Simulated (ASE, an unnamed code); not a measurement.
**Relaxing NaH9C4O7 (P-1) (84 atoms)**

Wanted: the relaxed structure of NaH9C4O7 (P-1) (84 atoms) and its electronic structure.

Program: the unnamed code. Level of theory: Kohn-Sham DFT, PBE+D4, PAW (set soft_2), plane waves. Results are calculated unless marked as measured.

This is a report of a sequence of runs, with most program output left out.

## 1. The structure

The cell holds 84 atoms: 4 Na, 36 H, 16 C and 28 O. Its edges and angles: a = 11.912 Å, b = 6.392 Å, c = 11.230 Å, α = 104.2°, β = 91.5°, γ = 100.2°. It derives from NaH9C4O7 (P-1), repeated 2×1×1. NaH9C4O7, space group P-1, structure from the Crystallography Open Database, 2 x 1 x 1 conventional cells; positions as listed.

## 2. Single point at the start

A single point comes first, to see the forces before anything moves.

input.yaml

```yaml
crystal:
  lattice:
    - [11.912, 0.0, 0.0]
    - [-1.13193, 6.29098, 0.0]
    - [-0.30376, -2.8479, 10.85864]
  atoms:
    - { symbol: Na, position: [0.12682, 0.03707, 0.42647] }
    - { symbol: Na, position: [0.37318, 0.96293, 0.57353] }
    - { symbol: H, position: [0.295, 0.755, 0.997] }
    - { symbol: H, position: [0.205, 0.245, 0.003] }
    - { symbol: H, position: [0.047, 0.792, 0.1248] }
    - { symbol: H, position: [0.453, 0.208, 0.8752] }
    - { symbol: H, position: [0.0035, 0.722, 0.929] }
    - { symbol: H, position: [0.4965, 0.278, 0.071] }
[... 72 atom lines left out ...]
    - { symbol: O, position: [0.6121, 0.3376, 0.33969] }
    - { symbol: O, position: [0.8879, 0.6624, 0.66031] }
    - { symbol: O, position: [0.6757, 0.7532, 0.51489] }
    - { symbol: O, position: [0.8243, 0.2468, 0.48511] }
kpoints:
  mp_grid: { grid: [1, 2, 1] }
hamiltonian:
  xc: pbe
  dispersion: d4
scf:
  occupations: { method: fixed }
output:
  forces: true
  stress: true
  populations: true
  dos:
    method: { smearing: { sigma: 0.08 } }
    de: 0.1
    projected: { site_lists: { C: [C], H: [H], Na: [Na], O: [O] } }
  eigenvalues: true
```

Started as:

```sh
$ dft run input.yaml --threads 4 --pin off --max-ram 8192MiB --backend cpu --events-out ev --progress --plain --runs-dir out
```

Elapsed: 29 s, on 4 threads of Arm Neoverse N1, shared host; peak memory 1.9 GiB; 1.8 min of CPU time.

The run gave:

- free energy: -26410.4121 eV
- free energy per atom: -314.4097 eV/atom
- SCF cycles: 10
- pressure: 21.27 GPa
- r.m.s. force component: 5.328 eV/Å
- longest force: 16.63 eV/Å
- Fermi energy: 0.05955 eV
- gap (highest filled to lowest empty level): 2.985 eV
- spilling of the projection: 0.01142

The r.m.s. force component of 5.3 eV/Å and the pressure of 21 GPa set the starting point.

Neighbours are counted within 1.21 Å (H-O), 1.34 Å (H-C), 1.73 Å (O-C), 2.88 Å (O-Na), 1.85 Å (C-C).

Length of the force by element and coordination:

```csv
element,coordination,atoms,mean length of the force (eV/Å),spread,least,most
C,all,16,4.71,3.54,1.06,8.93
H,all,36,9.70,4.41,1.36,16.6
Na,all,4,0.118,0,0.118,0.118
O,all,28,6.94,6.45,0.755,15.6
O,1,8,1.14,0.389,0.755,1.53
O,2,8,1.62,0.0366,1.58,1.66
O,3,4,15.6,0,15.6,15.6
O,4,8,13.7,0.214,13.5,13.9
```

## 3. Relaxation

With the cell held, the atoms are moved downhill towards a nearby minimum.

input.yaml, the sections that differ from step 2:

```yaml
output:
  forces: true
relax:
  f_tol: 0.03
  max_steps: 200
# crystal, kpoints, hamiltonian, scf: as in step 2
```

Wall time 2.4 min (4 threads); peak memory 1.9 GiB; 9.3 min of CPU time.

The steps of the relaxation:

| step | energy less that of the first step (eV) | largest force component (eV/Å) |
| --- | --- | --- |
| 1 | 0.0000 | 13.5839 |
| 2 | -22.2765 | 2.1126 |
| 3 | -23.1779 | 0.8768 |
| 4 | -23.3116 | 0.4550 |
| 5 | -23.3426 | 0.4439 |
| 6 | -23.3834 | 0.1380 |
| 7 | -23.3903 | 0.0883 |
| 8 | -23.3912 | 0.1044 |
| 9 | -23.3956 | 0.0620 |
| 10 | -23.3957 | 0.0433 |
| 11 | -23.3967 | 0.0229 |

The run keeps the 4 symmetry operations that it works with, so distortions that break them were not tested.

The atoms that moved most (Å):

| atom | dx | dy | dz | length |
| --- | --- | --- | --- | --- |
| H19 | -0.004 | -0.176 | -0.122 | 0.214 |
| H61 | -0.004 | -0.176 | -0.122 | 0.214 |
| H62 | 0.004 | 0.176 | 0.122 | 0.214 |
| H20 | 0.004 | 0.176 | 0.122 | 0.214 |
| H16 | -0.160 | -0.050 | 0.124 | 0.208 |
| H58 | -0.160 | -0.050 | 0.124 | 0.208 |
| H15 | 0.160 | 0.050 | -0.124 | 0.208 |
| H57 | 0.160 | 0.050 | -0.124 | 0.208 |

The relaxation changed the energy by -279 meV/atom, and atoms moved by 0.12 Å r.m.s., 0.21 Å at most.

## 4. Distances and neighbours after relaxation

Bonds before and after, by the cutoffs listed below:

```
pair  bonds before  bonds after  mean before (Å)  mean after (Å)  spread before (Å)  spread after (Å)
 H-O            28           28            0.860           0.998              0.069             0.027
 H-C             8            8            0.928           1.091              0.009             0.001
 O-C            16           16            1.257           1.274              0.030             0.027
O-Na            24           24            2.415           2.437              0.031             0.023
 C-C            12           12            1.439           1.444              0.078             0.068
```

Density 1.57 g/cm³, 9.687 Å³ an atom.

Pair distribution functions g(r), in bins of 0.2 Å:

| r (Å) | total | H-H | H-O | H-C | H-Na | O-O | O-C |
| --- | --- | --- | --- | --- | --- | --- | --- |
| 0.90 | 2.31 | 0.00 | 8.10 | 0.00 | 0.00 | 0.00 | 0.00 |
| 1.10 | 0.95 | 0.00 | 1.11 | 3.89 | 0.00 | 0.00 | 0.00 |
| 1.30 | 1.30 | 0.00 | 0.68 | 0.00 | 0.00 | 0.00 | 7.14 |
| 1.50 | 0.79 | 2.47 | 0.00 | 0.00 | 0.00 | 0.00 | 0.00 |
| 1.70 | 0.36 | 0.00 | 1.25 | 0.00 | 0.00 | 0.00 | 0.00 |
| 1.90 | 0.41 | 0.00 | 1.10 | 0.57 | 0.00 | 0.00 | 0.00 |
| 2.10 | 0.33 | 0.00 | 0.00 | 1.99 | 0.00 | 0.00 | 0.00 |
| 2.30 | 0.56 | 1.14 | 0.00 | 0.45 | 0.00 | 1.33 | 1.02 |
| 2.50 | 1.13 | 0.94 | 0.41 | 1.07 | 0.00 | 0.54 | 0.98 |
| 2.70 | 0.79 | 1.34 | 0.68 | 0.94 | 1.21 | 1.30 | 0.00 |
| 2.90 | 0.78 | 0.69 | 0.77 | 0.26 | 6.31 | 1.20 | 0.00 |
| 3.10 | 0.87 | 0.41 | 1.19 | 0.24 | 2.73 | 0.99 | 1.52 |
| 3.30 | 1.31 | 1.29 | 2.02 | 0.63 | 0.81 | 1.07 | 1.33 |
| 3.50 | 1.46 | 1.31 | 1.16 | 1.83 | 1.49 | 2.30 | 1.39 |
| 3.70 | 1.21 | 1.25 | 1.05 | 2.00 | 0.00 | 1.32 | 1.29 |
| 3.90 | 1.13 | 1.07 | 1.02 | 1.19 | 0.57 | 0.96 | 1.71 |
| 4.10 | 1.16 | 0.83 | 1.68 | 1.48 | 0.00 | 0.69 | 0.69 |
| 4.30 | 1.15 | 1.17 | 1.23 | 1.21 | 1.01 | 0.98 | 1.09 |
| 4.50 | 0.97 | 1.28 | 0.83 | 0.56 | 0.89 | 0.82 | 0.85 |
| 4.70 | 0.89 | 0.95 | 0.81 | 0.92 | 1.23 | 0.52 | 0.66 |
| 4.90 | 0.88 | 1.12 | 0.64 | 0.75 | 0.39 | 1.18 | 1.07 |
| 5.10 | 0.84 | 0.66 | 0.89 | 0.87 | 0.35 | 0.76 | 1.34 |
| 5.30 | 0.87 | 0.53 | 1.01 | 0.88 | 2.88 | 0.41 | 0.41 |
| 5.50 | 0.89 | 1.00 | 0.80 | 0.67 | 0.90 | 0.88 | 1.14 |
| 5.70 | 0.76 | 0.49 | 0.98 | 0.97 | 1.13 | 0.86 | 0.35 |
| 5.90 | 1.10 | 1.76 | 0.74 | 0.58 | 1.29 | 1.56 | 0.58 |
| 6.10 | 1.06 | 0.89 | 1.44 | 0.96 | 1.19 | 0.84 | 1.01 |
| 6.30 | 1.11 | 1.43 | 0.91 | 1.25 | 0.67 | 1.28 | 0.94 |

Bonds by pair of elements; cutoffs follow the first minimum of g(r), held within bounds set by covalent radii, and pairs that aren't listed don't count as bonded:

| pair A-B | cutoff (Å) | bonds | mean length (Å) | spread (Å) | shortest (Å) | B about A | A about B |
| --- | --- | --- | --- | --- | --- | --- | --- |
| H-O | 1.21 | 28 | 0.998 | 0.027 | 0.98 | 0.778 | 1 |
| H-C | 1.34 | 8 | 1.09 | 0.001 | 1.09 | 0.222 | 0.5 |
| O-C | 1.73 | 16 | 1.27 | 0.027 | 1.24 | 0.571 | 1 |
| O-Na | 2.88 | 24 | 2.44 | 0.023 | 2.40 | 0.857 | 6 |
| C-C | 1.85 | 12 | 1.44 | 0.068 | 1.35 | 1.5 | 1.5 |

How many atoms have how many bonded neighbours:

```csv
element,mean,1,2,3,4,6
C,3,0,0,16,0,0
H,1,36,0,0,0,0
Na,6,0,0,0,0,4
O,2.43,8,8,4,8,0
```

Bond angles (no mean is given where the spread exceeds 20°):

| angle | count | mean (°) | spread (°) |
| --- | --- | --- | --- |
| O-Na-O | 60 | - | - |
| H-O-Na | 40 | 115 | 10.8 |
| C-C-O | 16 | 119 | 1.3 |
| C-C-H | 16 | 115 | 2.2 |
| H-O-H | 12 | 104 | 0.7 |

Hydrogen bonds between water molecules (O–O under 3.5 Å, H–O···O angle under 30°):

```
hydrogen bonds to other water  molecules
                            0          4
                            1          8
```

First shells of the ions:

```
ion  count                 shell  mean number
 Na      4  water O within 3.1 A            5
```

Bond length by coordination (bonds to H left out):

```csv
element,coordination,atoms,mean bond length (Å)
O,1,8,1.27
O,2,8,1.67
O,3,4,2.40
O,4,8,2.44
```

By these cutoffs all C atoms have 3, all H atoms have 1 and all Na atoms have 6 bonded neighbours. The 12 water molecules hold 0.67 hydrogen bonds each to other water on average, with a mean O–O distance of 2.77 Å. Ion shells in this frame: Na 5.0 (water O within 3.1 Å).

## 5. Single point at the relaxed geometry

One more single point at the end of the walk gives the fuller output and checks the residual forces.

input.yaml

```yaml
crystal:
  lattice:
    - [11.912, 0.0, 0.0]
    - [-1.13193, 6.29098, 0.0]
    - [-0.30376, -2.8479, 10.85864]
  atoms:
    - { symbol: Na, position: [0.12723, 0.04016, 0.42799] }
    - { symbol: Na, position: [0.37277, 0.95984, 0.57201] }
    - { symbol: H, position: [0.29145, 0.74389, 0.98555] }
    - { symbol: H, position: [0.20855, 0.25611, 0.01445] }
    [... 74 atom lines left out ...]
    - { symbol: O, position: [0.56504, 0.17119, 0.63323] }
    - { symbol: O, position: [0.93496, 0.82881, 0.36677] }
    - { symbol: O, position: [0.61587, 0.34593, 0.34234] }
    - { symbol: O, position: [0.88413, 0.65407, 0.65766] }
    - { symbol: O, position: [0.67512, 0.74945, 0.51256] }
    - { symbol: O, position: [0.82488, 0.25055, 0.48744] }
kpoints:
  mp_grid: { grid: [1, 2, 1] }
hamiltonian:
  xc: pbe
  dispersion: d4
scf:
  occupations: { method: fixed }
output:
  forces: true
  stress: true
  populations: true
  dos:
    method: { smearing: { sigma: 0.08 } }
    de: 0.1
    projected: { site_lists: { C: [C], H: [H], Na: [Na], O: [O] } }
  eigenvalues: true
  write_density: true
  write_potential: true
  volumetric_format: npy
```

Wall time 29 s (4 threads); peak memory 1.9 GiB.

Numbers from this run:

```yaml
free_energy: -26433.8088 eV
free_energy_per_atom: -314.6882 eV/atom
scf_cycles: 10
pressure: -0.06783 GPa
r_m_s_force_component: 0.00729 eV/Å
longest_force: 0.02409 eV/Å
fermi_energy: -0.3732 eV
spacing_of_highest_filled_and_lowest_empty_level: 2.996 eV
spilling_of_the_projection: 0.009946
```

Löwdin charges by element and coordination (they lack the spilled electrons, 0.036 e an atom on average):

```csv
element,coordination,atoms,mean charge (e),spread,least,most
C,all,16,0.211,0.352,-0.148,0.564
H,all,36,0.344,0.0673,0.211,0.389
Na,all,4,0.768,0,0.768,0.768
O,all,28,-0.565,0.145,-0.746,-0.424
O,1,8,-0.454,0.0076,-0.461,-0.446
O,2,8,-0.425,0.0012,-0.426,-0.424
O,3,4,-0.712,0,-0.712,-0.712
O,4,8,-0.742,0.0048,-0.746,-0.737
```

States in the cell by windows of 1 eV, zero at the Fermi level; the larger projections on atomic orbitals stand beside the total:

```
from (eV)  to (eV)  total   O p  C p  H s  O s
      -10       -9    0.0   0.0  0.0  0.0  0.0
       -9       -8    8.0   4.0  0.9  1.2  0.8
       -8       -7    8.0   2.2  4.2  0.7  0.3
       -7       -6   17.9  10.3  2.1  3.6  1.2
       -6       -5   24.1  13.1  4.7  4.3  1.4
       -5       -4   24.7  13.5  8.1  1.1  1.5
       -4       -3   19.5  10.1  5.1  2.5  0.9
       -3       -2   24.4  18.7  1.6  1.3  2.2
       -2       -1   10.4   8.4  1.7  0.1  0.1
       -1        0   60.5  52.0  6.6  0.6  0.1
        0        1    2.4   2.4  0.0  0.0  0.0
        1        2    0.0   0.0  0.0  0.0  0.0
        2        3    0.6   0.2  0.4  0.0  0.0
        3        4    7.4   2.2  5.0  0.0  0.0
        4        5    0.0   0.0  0.0  0.0  0.0
```

The curve was stored every 0.10 eV, coarse against its broadening of 0.08 eV, so these counts are rough.

With fixed occupations the program's Fermi level is the highest filled level; weight inside the gap is the broadening of levels at its edges.

Between -26 and -10 eV lie 96 more states.

The levels nearest the highest filled one (over half full), pooled over k-points and spins:

```
level less the highest filled one (eV)  occupation
                               -0.0205           2
                               -0.0176           2
                               -0.0118           2
                               -0.0064           2
                               -0.0039           2
                                     0           2
                                  3.00           0
                                  3.17           0
                                  3.28           0
                                  3.29           0
                                  3.32           0
                                  3.40           0
```

Electrostatic potential energy in the bc plane at fractional x = 0.116, with atoms of Na and H and C and O within 0.2 Å of it. With pseudopotentials it is smooth inside the atoms' cores, unlike the true potential.

Ten even steps from '0' (-42 eV) to '9' (7 eV), each cell a mean:
```
999999999998512799
999999999998524899
999999999986457899
999999999972027999
999999999972158999
999999999940049999
998799999830169999
972378889986899999
985468899999999999
998899999999789999
999999999999889999
888999999999879999
325899999988899997
003899999988999983
137996348999999984
889971016999999998
999972149999999999
999998899999999999
999999999999999999
999999999999999999
999999999999975689
999999999999710169
999999999999600279
999999999999744799
```
Columns run along b (6.4 Å; values clipped at the 3rd and 97th percentile), rows up along c (11.2 Å). Atoms in or near the plane, at fractional coordinates: Na at (0.04, 0.43), H at (0.15, 0.68), C at (0.78, 0.07), O at (0.35, 0.34).

Valence density in the bc plane at fractional x = 0.116, with atoms of Na and H and C and O within 0.2 Å of it. It is the smooth field of the valence electrons, not physical close to the nuclei.

Ten steps, logarithmic in the rise over the least value, from '_' (0 e/Å³) to '@' (15 e/Å³), each cell a mean:
```
____........________..::==++==--::__
__..::::::..________..--==++==::..__
__..::::::..________::==++++--::____
____......________..--==++==--..____
__________________..==++**==::..____
________________..::++####++::______
__..::::::........--**####==::______
__::==++==--::....::==++==::________
..--++++++--::..__..........________
__::--==--::..________..::::....____
__........____________::------..____
..::..______________..::====--::..__
####++..__________..::------::....--
@@@@**......::::::....::......__::##
%%##--..::++****==::..__________::**
::..__::==##%%##==::______________..
______::==**##++--..________________
______..::----::..__________________
__________....______________________
__________________________........__
________________________..--==--::..
______________________..--==++==--..
______________________::--++++==--..
____________________..::==++++==::..
```
Columns run along b (6.4 Å), rows up along c (11.2 Å). Atoms in or near the plane, at fractional coordinates: Na at (0.04, 0.43), H at (0.15, 0.68), C at (0.78, 0.07), O at (0.35, 0.34).

Mean Löwdin charges: C +0.21, H +0.34, Na +0.77, O -0.56 e (they miss 0.99 % of the electrons, so they add up to more than the cell's charge). The largest share in the top eV of filled states is O p (87 % of the projected weight), and in the lowest eV of empty states C p (69 % of the projected weight).

Local excerpt of 14 atoms (numbers count through the whole input) about Na1, one of the 4 Na atoms; x, y, z are measured from there.

| atom | x | y | z | distance (Å) | bonds | Löwdin charge (e) |
| --- | --- | --- | --- | --- | --- | --- |
| Na1 | 0.00 | 0.00 | 0.00 | 0.00 | 6 | 0.77 |
| O39 | -0.46 | 2.17 | -0.93 | 2.40 | 3 | -0.71 |
| O41 | 0.87 | -2.07 | 0.92 | 2.43 | 4 | -0.75 |
| O80 | -2.03 | -1.16 | -0.66 | 2.43 | 4 | -0.74 |
| O37 | -0.95 | 0.24 | 2.23 | 2.44 | 4 | -0.74 |
| O29 | 1.45 | -0.63 | -1.87 | 2.44 | 2 | -0.42 |
| O42 | 2.10 | 1.15 | 0.65 | 2.48 | 4 | -0.75 |
| H9 | -0.14 | -0.05 | 2.71 | 2.71 | 1 | 0.38 |
| H18 | 2.35 | 1.59 | -0.19 | 2.84 | 1 | 0.39 |
| H15 | 0.17 | 2.32 | -1.68 | 2.87 | 1 | 0.38 |
| H19 | 0.86 | -2.80 | 0.25 | 2.94 | 1 | 0.38 |
| H13 | -1.35 | 2.29 | -1.33 | 2.97 | 1 | 0.38 |
| H11 | -1.07 | 1.17 | 2.52 | 2.98 | 1 | 0.39 |
| H54 | -1.92 | -2.08 | -0.96 | 2.99 | 1 | 0.39 |

The column of bonds counts only the pairs H-O within 1.21 Å, H-C within 1.34 Å, O-C within 1.73 Å, O-Na within 2.88 Å, C-C within 1.85 Å; other neighbours, such as metal atoms beside each other in a compound, aren't counted, and periodic images can show an atom twice.

## 6. A run with a doubtful setting

The input is spoilt on purpose; the run shows how that looks.

This step: Kohn-Sham DFT, PBE, PAW (set soft_2), plane waves (unnamed code).

input.yaml

```yaml
crystal:
  lattice:
    - [11.912, 0.0, 0.0]
    - [-1.13193, 6.29098, 0.0]
    - [-0.30376, -2.8479, 10.85864]
  atoms:
    [... the 84 atom lines of step 2 ...]
kpoints:
  mp_grid: { grid: [1, 2, 1] }
hamiltonian:
  xc: pbe
  dispersio: d4
scf:
  occupations: { method: fixed }
  max_iter: 50
output:
  forces: true
```

Elapsed: 0.03 s, on 4 threads; peak memory 0.021 GiB.

The input was rejected at the start.

The program's message: “Error: YAML parse error: error: line 95 column 3: unknown field `dispersio`, expected one of xc, dispersion, noncollinear_xc, pseudopotentials, hubbard, deformation_potential_offset, integrals”

The fault in the input: a misspelt key (hamiltonian.dispersio = "d4" and hamiltonian.dispersion removed). The fix is to spell the key as the program knows it.

## 7. Changed: hamiltonian.pseudopotentials.kind = "nc"

Changed here: hamiltonian.pseudopotentials.kind = "nc".

This step: Kohn-Sham DFT, PBE+D4, norm-conserving pseudopotentials, plane waves (unnamed code).

input.yaml, the sections that differ from step 6:

```yaml
hamiltonian:
  xc: pbe
  dispersion: d4
  pseudopotentials: { kind: nc }
scf:
  occupations: { method: fixed }
output:
  forces: true
  stress: true
  populations: intrinsic
  dos:
    method: { smearing: { sigma: 0.08 } }
    de: 0.1
    projected: { site_lists: { C: [C], H: [H], Na: [Na], O: [O] } }
  eigenvalues: true
# crystal, kpoints: as in step 6
```

The job ended after 2.4 min (4 threads; peak memory 4.8 GiB).

The program notes that it cut back its work space to fit the memory limit.

Geometry and reference: those of the single point at the start.

Forces differ from those of the single point at the start by 86 meV/Å r.m.s., 1.6 % of their size; the pressure by +0.14 GPa. It took 4.9 times the reference's time (shared host, so rough).

## 8. Summary of results

| Quantity | Value |
| --- | --- |
| energy change in the relaxation | -278.5 meV/atom |
| r.m.s. displacement | 0.122 Å |
| largest displacement | 0.214 Å |
| free energy per atom | -314.6882 eV/atom |
| density | 1.568 g/cm³ |
| pressure | -0.06783 GPa |
| r.m.s. force component | 0.00729 eV/Å |
| gap (highest filled to lowest empty level) | 2.996 eV |
| wall time of the 4 DFT runs | 5.7 min |

Relaxation lowers the energy by 279 meV/atom and moves atoms by 0.12 Å r.m.s.; the r.m.s. force component goes from 5.3 to 0.0073 eV/Å, the pressure goes from 21 to -0.068 GPa, and the gap from 2.98 to 3.00 eV. By the final cutoffs no bond was broken or made. First to last step the energy falls by 23.397 eV; the largest move, 0.21 Å, is that of H19, with 3 other atoms within 2 % of it. The H-C bonds go from 0.928 Å (spread 0.009) to 1.091 Å (spread 0.001). With the cutoffs above, all C atoms have 3, all H atoms have 1 and all Na atoms have 6 bonded neighbours. The 12 water molecules hold 0.67 hydrogen bonds each to other water on average, with a mean O–O distance of 2.77 Å. Between filled and empty levels lie 3.00 eV on the run's k-points; the mesh holds the band edges only if they fold onto it, so the gap at this level can be narrower or closed, while semilocal functionals tend to narrow gaps against experiment.

What to keep in mind: Forces of over 1 eV/Å at the start, largest on H, show that the listed positions lie far from a minimum at this level.

[Logs are printed without paths, hosts, clocks, repeated set-up lines and the standing remarks that a program may print on its own settings, such as how far it seeks lower states.]

[Hosts, paths, dates, database ids (printed as entryN), source tags and the programs' standing remarks are cut or masked in the printed files.]
